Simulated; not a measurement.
**CaO (Fm-3m): Lu_Ca, q = 0**

Wanted: the geometry of Lu_Ca at charge 0 in CaO (Fm-3m), and the states that it brings. We take a cell of 54 host atoms with 1 Ca taken out and 1 Lu put in.

Main program and level: unnamed code; plane-wave PAW DFT, r2SCAN; relaxation and single points of a defect supercell.

Report form: the programs' logs are mostly left out.

## (1) The structure

The cell holds 54 atoms: 26 Ca, 27 O and 1 Lu. Its edges and angles: a = 10.173 Å, b = 10.173 Å, c = 10.173 Å, α = 60.0°, β = 60.0°, γ = 60.0°. It derives from CaO (space group Fm-3m). Nearest the centre at fractional (0.667, 0.667, 0.333): Lu51 at 0.00 Å, O28 at 2.40 Å, O44 at 2.40 Å, O32 at 2.40 Å, O34 at 2.40 Å, O46 at 2.40 Å, O50 at 2.40 Å, Ca21 at 3.39 Å.

As a file:

```xyz
54
Lattice="0.0000 7.1931 7.1931 7.1931 0.0000 7.1931 7.1931 7.1931 0.0000" Properties=species:S:1:pos:R:3 pbc="T T T"
Ca    0.0000    0.0000    0.0000
O     2.3977    2.3977    2.3977
Ca    2.3977    2.3977    0.0000
O     4.7954    4.7954    2.3977
Ca    4.7954    4.7954    0.0000
O     7.1931    7.1931    2.3977
Ca    2.3977    0.0000    2.3977
O     4.7954    2.3977    4.7954
Ca    4.7954    2.3977    2.3977
O     7.1931    4.7954    4.7954
Ca    7.1931    4.7954    2.3977
O     9.5908    7.1931    4.7954
Ca    4.7954    0.0000    4.7954
O     7.1931    2.3977    7.1931
Ca    7.1931    2.3977    4.7954
O     9.5908    4.7954    7.1931
Ca    9.5908    4.7954    4.7954
O    11.9885    7.1931    7.1931
Ca    0.0000    2.3977    2.3977
O     2.3977    4.7954    4.7954
Ca    2.3977    4.7954    2.3977
O     4.7954    7.1931    4.7954
Ca    4.7954    7.1931    2.3977
O     7.1931    9.5908    4.7954
Ca    2.3977    2.3977    4.7954
O     4.7954    4.7954    7.1931
Ca    4.7954    4.7954    4.7954
O     7.1931    7.1931    7.1931
Ca    7.1931    7.1931    4.7954
O     9.5908    9.5908    7.1931
Ca    4.7954    2.3977    7.1931
O     7.1931    4.7954    9.5908
Ca    7.1931    4.7954    7.1931
O     9.5908    7.1931    9.5908
Ca    9.5908    7.1931    7.1931
O    11.9885    9.5908    9.5908
Ca    0.0000    4.7954    4.7954
O     2.3977    7.1931    7.1931
Ca    2.3977    7.1931    4.7954
O     4.7954    9.5908    7.1931
Ca    4.7954    9.5908    4.7954
O     7.1931   11.9885    7.1931
Ca    2.3977    4.7954    7.1931
O     4.7954    7.1931    9.5908
Ca    4.7954    7.1931    7.1931
O     7.1931    9.5908    9.5908
Ca    7.1931    9.5908    7.1931
O     9.5908   11.9885    9.5908
Ca    4.7954    4.7954    9.5908
O     7.1931    7.1931   11.9885
Lu    7.1931    7.1931    9.5908
O     9.5908    9.5908   11.9885
Ca    9.5908    9.5908    9.5908
O    11.9885   11.9885   11.9885
```

Screening for the image-charge correction: ε∞ = 3.85, ε0 = 16.67, computed on the host (DFPT, PBEsol, on the r2SCAN cell), and a cell off the functional's own equilibrium shifts the ionic part.

The cell's shortest repeat is 10.2 Å.

The run is spin-polarised, with the moment locked to 1 μB.

## (2) Relaxation, r2SCAN

Each atom starts 0.05 Å or so off its site in a random direction: a symmetric start keeps its symmetry, and would miss off-centre moves and Jahn–Teller distortions. Forces are taken at one point at (¼, ¼, ¼). The electron count is odd, so at least one spin is unpaired; this run locks the moment at 1 μB.

Contents of q0_M1.relax/input.yaml:

```yaml
crystal:
  lattice:
    - [0.0, 2.39769239, 2.39769239]
    - [2.39769239, 0.0, 2.39769239]
    - [2.39769239, 2.39769239, 0.0]
  atoms:
    - { symbol: Ca, position: [0.0, 0.0, 0.0] }
    - { symbol: O, position: [0.5, 0.5, 0.5] }
  supercell: [3, 3, 3]
  defects: [{ substitution: { at: 50, symbol: Lu } }]
basis:
  ecutwfc: 500
  xc_grid: 2
hamiltonian:
  xc: r2scan
  pseudopotentials: { kind: paw, paw: { folder: soft_1 } }
kpoints:
  mp_grid: { grid: [1, 1, 1], shift: [0.25, 0.25, 0.25] }
magnetization:
  spin_polarized: true
  initial_magnetization: 1
  spin_locking: { lock_magnetization: hard }
scf:
  occupations: { method: fixed }
  max_iter: 80
output:
  forces: true
  charged_corrections: { epsilon: 3.85, static_epsilon: 16.67 }
relax:
  f_tol: 0.02
  max_steps: 80
  random_displacement: { amplitude: 0.05, seed: 9825 }
checkpoint:
  write: "../q0_M1.relax.run"
  compress: false
  write_wavefunctions: true
  write_every: 100000
```

On the command line:

```bash
dft run input.yaml --threads 4 --pin off --max-ram 7536MiB --backend cpu --events-out ev --progress --plain --runs-dir out
```

Run time: 6.4 min. Hardware: 4 threads of Intel Xeon Platinum 8259CL at 2.50GHz (Skylake/Cascade Lake), shared host; peak memory 3.4 GiB.

Step by step:

```csv
step,energy less that of the first step (eV),largest force component (eV/Å)
1,0.0000,1.4114
2,-0.4337,1.3112
3,-1.1387,0.1229
4,-1.1474,0.0281
5,-1.1474,0.0264
6,-1.1428,0.0792
7,-1.1482,0.0042
8,-1.1482,0.0039
```

Relaxation step 6 was tried and not accepted.

The atoms that moved most (Å, from the sites as typed, ahead of the random displacement, the mean shift of all atoms taken out):

```csv
atom,dx,dy,dz,length
O50,0.000,0.005,-0.119,0.119
O28,-0.005,0.000,0.119,0.119
O44,0.117,-0.003,0.000,0.117
O32,0.002,0.117,-0.005,0.117
O46,0.003,-0.117,-0.001,0.117
O34,-0.117,-0.002,0.005,0.117
Ca53,0.015,0.007,-0.005,0.017
Ca49,-0.007,-0.015,0.005,0.017
```

The largest force component ends at 0.0039 eV/Å, within the tolerance of 0.02 eV/Å. The energy fell by 1.15 eV, counted from the randomly displaced start.

Neighbours of Lu51 at the end:

```csv
atom,distance (Å)
O28,2.279
O50,2.279
O34,2.281
O46,2.281
O44,2.281
O32,2.281
Ca47,3.404
Ca13,3.404
Ca21,3.405
Ca35,3.405
Ca37,3.406
Ca53,3.406
Ca33,3.407
Ca45,3.407
Ca39,3.407
Ca9,3.407
```

## (3) Levels and charges at this geometry

The relaxed structure is kept and the sampling changed to a 2×2×2 shifted mesh. This run also reports how far each state near the gap is spread, and the spin density at the nuclei.

The sampling is now a 2×2×2 shifted mesh.

Contents of q0_M1.point/input.yaml:

```yaml
crystal:
  checkpoint: "../q0_M1.relax.run"
  host: checkpoint
basis:
  ecutwfc: 500
  xc_grid: 2
hamiltonian:
  xc: r2scan
  pseudopotentials: { kind: paw, paw: { folder: soft_1 } }
kpoints:
  mp_grid: { grid: [2, 2, 2], shift: [0.5, 0.5, 0.5] }
magnetization:
  spin_polarized: true
  initial_magnetization: 1
  spin_locking: { lock_magnetization: hard }
scf:
  occupations: { method: fermi_dirac, width: 0.01 }
  max_iter: 80
output:
  forces: true
  eigenvalues: true
  charged_corrections:
    epsilon: 3.85
    static_epsilon: 16.67
    defect_position: [0.666667, 0.666667, 0.333333]
  eigenstates: { localisation: true }
  populations: true
  efg: {}
  band_densities: [{ bands: [v1, v1] }, { bands: [c1, c1] }]
  write_density: true
  write_potential: true
  volumetric_format: npy
checkpoint:
  read: "../q0_M1.relax.run"
  write: "../q0_M1.point.run"
  compress: false
  write_wavefunctions: false
  write_every: 100000
```

Elapsed: 4.8 min, on 4 threads; peak memory 5.6 GiB.

Under r2SCAN at a 2×2×2 shifted mesh the largest force component on this structure is 0.06 eV/Å.

States next to the filling edge at the first k-point, on the run's own zero (eigenstates.tsv). The participation number counts the atoms that a state is spread over, of 54; bands count from 0.

```csv
spin,band,energy (eV),occupation,participation,largest share on,share
down,217,7.287,1.00,20.3,O16,0.07
down,218,7.290,1.00,21.9,O52,0.10
down,219,7.294,1.00,22.4,O26,0.09
down,220,7.429,1.00,28.7,O26,0.05
down,221,7.574,1.00,29.0,O26,0.05
down,222,7.575,1.00,28.9,O26,0.05
down,223,12.307,0.00,45.1,Lu51,0.04
down,224,12.325,0.00,45.2,Lu51,0.04
down,225,12.351,0.00,45.3,Lu51,0.04
down,226,12.809,0.00,45.1,Ca9,0.03
down,227,12.826,0.00,45.1,Ca3,0.03
up,218,7.290,1.00,21.9,O52,0.10
up,219,7.294,1.00,22.5,O26,0.09
up,220,7.428,1.00,28.8,O26,0.05
up,221,7.576,1.00,29.0,O26,0.05
up,222,7.577,1.00,28.9,O26,0.05
up,223,12.252,0.78,45.0,Lu51,0.04
up,224,12.277,0.21,45.0,Lu51,0.04
up,225,12.309,0.01,45.1,Lu51,0.04
up,226,12.770,0.00,45.0,Ca9,0.03
up,227,12.775,0.00,45.0,Ca27,0.03
up,228,12.791,0.00,45.2,Ca5,0.03
```

Löwdin populations of the atoms near the centre, and their excess over far atoms of the same element, which can also hold differences between inequivalent host sites (the log counts sites from 0):

```csv
atom,distance from the centre (Å),electrons,excess
Lu51,0.00,24.264,-
O50,2.28,7.189,-0.176
O32,2.28,7.189,-0.175
O28,2.28,7.189,-0.176
O34,2.28,7.189,-0.175
O44,2.28,7.189,-0.175
O46,2.28,7.189,-0.175
Ca21,3.40,8.321,-0.014
```

The atoms' spheres hold 0.35 of the 1 μB, none over 0.02 μB.

Contact couplings A = (2/3) μ0 ge μB gN μN ρs / (2S h), for each element's most abundant magnetic isotope:

```csv
atom,isotope,distance from the centre (Å),contact spin density (e/Å³),A (MHz)
Lu51,175Lu,0.00,-0.244,-18.5
Ca7,43Ca,4.80,-0.0377,1.7
Ca11,43Ca,4.80,-0.0377,1.7
Ca19,43Ca,4.80,-0.0377,1.7
Ca23,43Ca,4.80,-0.0377,1.7
Ca29,43Ca,4.80,-0.0376,1.7
Ca1,43Ca,4.80,-0.0376,1.7
Ca53,43Ca,3.41,-0.0323,1.4
Ca49,43Ca,3.41,-0.0323,1.4
Ca15,43Ca,3.41,-0.0319,1.4
```

Electrostatic potential energy in the ac plane at fractional y = 0.667, through the centre, with atoms of Ca and Lu within 0.45 Å of it. With pseudopotentials it is smooth inside the atoms' cores, unlike the true potential.

Ten even steps from '0' (-58 eV) to '9' (12 eV), each cell a mean:
```
01489998510268999730037999962
54689999864478999985457999997
88899999998889999999888999999
99999999999999999999999999999
99999999999999999999999999999
89999987678999998767899999877
36899986224799998422589999742
02699996100489998500158999730
01589998510269999741037999962
54689999865578999986457999997
88899999998889999999888999999
99999999999999999999999999999
99999999999999999889999999999
89999987678999997656899999877
36899986224799997301479999742
02699996100489997300048999730
01489998510269999620016899972
54689999864578999974236899997
88899999998889999998778999999
99999999999999999999999999999
99999999999999999999999999999
89999997778999998777999999877
36899986324799998523589999742
02699996200389998500158999730
```
Columns run along a (10.2 Å; values clipped at the 3rd and 97th percentile), rows up along c (10.2 Å). Atoms in or near the plane, at fractional coordinates: Ca at (0.00, 0.00), Ca at (0.00, 0.33), Ca at (0.00, 0.67), Ca at (0.33, 0.00), Ca at (0.33, 0.33), Ca at (0.33, 0.67), Ca at (0.67, 0.00), Lu at (0.67, 0.33), Ca at (0.67, 0.67).

Valence density in the ac plane at fractional y = 0.667, through the centre, with atoms of Ca and Lu within 0.45 Å of it. It is the smooth field of the valence electrons, not physical close to the nuclei.

Values in e/Å³, 13 rows by 16 columns, each cell a mean:
```
 4  2  0  0  1  4  3  0  0  0  3  4  1  0  0  2
 0  0  0  0  0  0  0  0  0  0  0  0  0  0  0  0
 0  0  0  0  0  0  0  0  0  0  0  0  0  0  0  0
 2  0  0  0  3  3  1  0  0  1  4  1  0  0  1  3
 5  1  0  0  2  5  3  0  0  1  4  4  1  0  0  3
 1  1  0  0  0  1  1  0  0  0  0  1  0  0  0  0
 0  0  0  0  0  0  0  0  0  0  0  0  0  0  0  0
 1  0  0  0  2  1  0  0  0  2  5  1  0  0  1  2
 5  1  0  0  3  6  2  0  0  3 27 15  1  0  0  4
 2  1  0  0  0  2  2  0  0  0  3  6  1  0  0  1
 0  0  0  0  0  0  0  0  0  0  0  0  0  0  0  0
 0  0  0  0  1  0  0  0  0  0  1  0  0  0  0  1
 4  1  0  0  3  5  1  0  0  2  5  3  0  0  1  4
```
Columns run along a (10.2 Å), rows up along c (10.2 Å). Atoms in or near the plane, at fractional coordinates: Ca at (0.00, 0.00), Ca at (0.00, 0.33), Ca at (0.00, 0.67), Ca at (0.33, 0.00), Ca at (0.33, 0.33), Ca at (0.33, 0.67), Ca at (0.67, 0.00), Lu at (0.67, 0.33), Ca at (0.67, 0.67).

## (4) A twin run

A result that moves with a numerical setting isn't converged in it, so settings are changed against the first run's last step.

Contents of q0_M1.try0/input.yaml:

```yaml
crystal:
  lattice:
    - [0.0, 7.19307716, 7.19307716]
    - [7.19307716, 0.0, 7.19307716]
    - [7.19307716, 7.19307716, 0.0]
  atoms:
    - { symbol: Ca, position: [0.000187, 0.00050675, -8.272e-05] }
    - { symbol: O, position: [0.16774616, 0.16599552, 0.16591646] }
[... 10 atom lines left out ...]
    - { symbol: Ca, position: [0.00143714, 0.66649794, -0.00130892] }
[... 7 atom lines left out ...]
    - { symbol: Ca, position: [0.33219157, 0.00112547, 0.33336398] }
[... 6 atom lines left out ...]
    - { symbol: O, position: [0.50884942, 0.50763803, 0.49147047] }
[... 3 atom lines left out ...]
    - { symbol: O, position: [0.50792112, 0.82478108, 0.17524761] }
[... 1 atom line left out ...]
    - { symbol: O, position: [0.50854656, 0.8254224, 0.49146208] }
    - { symbol: Ca, position: [0.33224315, 0.66628578, 0.66824448] }
[... 1 atom line left out ...]
    - { symbol: Ca, position: [0.66703158, 0.00107376, -0.00152374] }
[... 1 atom line left out ...]
    - { symbol: Ca, position: [0.6672707, 0.00148765, 0.33260653] }
[... 4 atom lines left out ...]
    - { symbol: O, position: [0.82523946, 0.50813749, 0.17458082] }
[... 1 atom line left out ...]
    - { symbol: O, position: [0.82520715, 0.5080464, 0.49216492] }
[... 3 atom lines left out ...]
    - { symbol: O, position: [0.82566457, 0.824483, 0.175242] }
    - { symbol: Lu, position: [0.666873, 0.66640473, 0.33341048] }
[... 2 atom lines left out ...]
    - { symbol: O, position: [0.83412362, 0.83255022, 0.83375879] }
  host:
    repeats: [3, 3, 3]
    atoms:
      - { symbol: Ca, position: [0.0, 0.0, 0.0] }
      - { symbol: O, position: [0.5, 0.5, 0.5] }
basis:
  ecutwfc: "200 eV"
  xc_grid: 2
hamiltonian:
  xc: r2scan
  pseudopotentials: { kind: paw, paw: { folder: soft_1 } }
kpoints:
  mp_grid: { grid: [1, 1, 1], shift: [0.25, 0.25, 0.25] }
magnetization:
  spin_polarized: true
  initial_magnetization: 1
  spin_locking: { lock_magnetization: hard }
scf:
  occupations: { method: fixed }
  max_iter: 80
output:
  forces: true
  eigenvalues: true
  charged_corrections:
    epsilon: 3.85
    static_epsilon: 16.67
    defect_position: [0.666667, 0.666667, 0.333333]
```

The job ended after 28 s (4 threads; peak memory 1.2 GiB; 1.8 min of CPU time).

The run converged with other settings, drawn as a test and not checked for convergence; the results below rest on the first set.

What was changed: basis.ecutwfc = "200 eV" (was 500).

From the caveats of place-levels on the r2SCAN run of this state at a 2×2×2 shifted mesh, each cut to its opening words:

- charge 0 (1 μB): a band-filling correction moves a carrier to the host's band edge, which changes its energy by -0.067 eV
- charge 0 (1 μB): its alignment with the host at atomic sites is doubtful: the cell is too small to show whether the defect's potential has decayed: take a larger one
- charge 0 (1 μB): its moments are held at its close (magnetization.spin_locking), by a field of 0.090 eV a Bohr magneton, and its energy and levels are of the state that this [...]
- charge 0 (1 μB): flagged: stability check not made

## (5) What came out

- charge: 0
- total moment: 1.00 μB, locked in the input
- energy gained in the first finished relaxation of this state as set up: 1.15 eV, from the randomly displaced start
- largest displacement from the ideal sites: 0.12 Å
- neighbours of Lu51: O 2.28, O 2.28, O 2.28, O 2.28, O 2.28, O 2.28 Å
- move of Lu51 off its site: 0.00 Å
- states at the filling edge: filled in part

What this shows: At charge 0 the cell relaxes by 1.15 eV from its start (a figure that depends in part on that start) in its first finished relaxation; after the last one (r2SCAN) atoms stand up to 0.12 Å from the ideal sites. place-levels (r2SCAN) holds charge 0 at 1 μB, and puts (+1/0) at 4.23 eV (with band filling) above the valence top, with a gap of 4.20 eV. The energy fell by 1.148 eV from the randomly displaced start; against the sites as typed, O50 ends farthest off, by 0.12 Å, once the mean shift is taken out. Under r2SCAN at a 2×2×2 shifted mesh, some levels at the filling edge are filled in part, under a smearing of 0.01 eV. Under r2SCAN at a 2×2×2 shifted mesh, the place-levels run that reads this state adds a band-filling term of -0.07 eV, which it does where it finds carriers beyond a band edge of the host. Under r2SCAN the spin or a carrier reads as spread out; as far as it is, those hyperfine couplings shrink as the cell grows and aren't those of a centre alone. Limits: r2SCAN makes the gap too small and tends to spread out bound carriers; spin–orbit coupling, which can matter with heavy atoms, is left out.

[Logs are printed without paths, hosts, clocks, repeated set-up lines and the standing remarks that a program may print on its own settings, such as how far it seeks lower states.]

[Hosts, paths, dates, database ids (printed as entryN), source tags and the programs' standing remarks are cut or masked in the printed files.]

[A defect's name tells the site on which it was built; relaxed atoms can leave that site.]

[For some hosts the program warned that the k-mesh of the response run may be too coarse for force constants and the static dielectric constant; such warnings are not shown here.]
